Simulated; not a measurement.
Entries from a set of simulations; values are calculated unless marked as measured.

```
! title: W (Tungsten, Im-3m): thermal expansion from first principles
! method: DFT LDA, scalar-relativistic, plane waves, PAW; PAW set soft_1
! program: unnamed code
! settings of one run: cutoff 487.2 eV, 20×20×20 k-mesh, Methfessel-Paxton occupations, smearing width 0.2 eV, search for lower states off, highest temperature 1200 K, 4×4×4 q-mesh, PAW set soft 1
! cost: 5 runs, 5.6 min in all on 8 threads of Arm Neoverse V2, shared host (the runs of this entry)
! notes: The program’s warnings: thermal expansion settings. C_P at room temperature is 97 % of the classical 3R an atom. In this metal the study includes the electrons’ free energy, which adds a term that grows with temperature, so the heat capacities need not level off at 3R.
! settings of these figures: LDA, 487.2 eV, k 20×20×20, q 4×4×4
! volume expansion coefficient at 298 K: 12.74 1e-6/K
! C_P at 298 K: 24.13 J/mol-atom/K
! entropy at 298 K: 32.89 J/mol-atom/K
! isothermal bulk modulus at 298 K: 329.1 GPa
! Grüneisen parameter at 298 K: 1.63
! volume at 298 K: 15.48 Å³/atom
! principal linear expansion coefficients at 298 K: 4.247, 4.247, 4.247 1e-6/K
CELL_PARAMETERS angstrom
-1.56788 1.56788 1.56788
1.56788 -1.56788 1.56788
1.56788 1.56788 -1.56788
ATOMIC_POSITIONS crystal
W 0.00000 0.00000 0.00000
```

[Logs are printed without paths, hosts, clocks, repeated set-up lines and the standing remarks that a program may print on its own settings, such as how far it seeks lower states.]

[Hosts, paths, dates, database ids (printed as entryN), source tags and the programs' standing remarks are cut or masked in the printed files.]

[A step with changed settings may run another functional than the one named; its input shows which.]
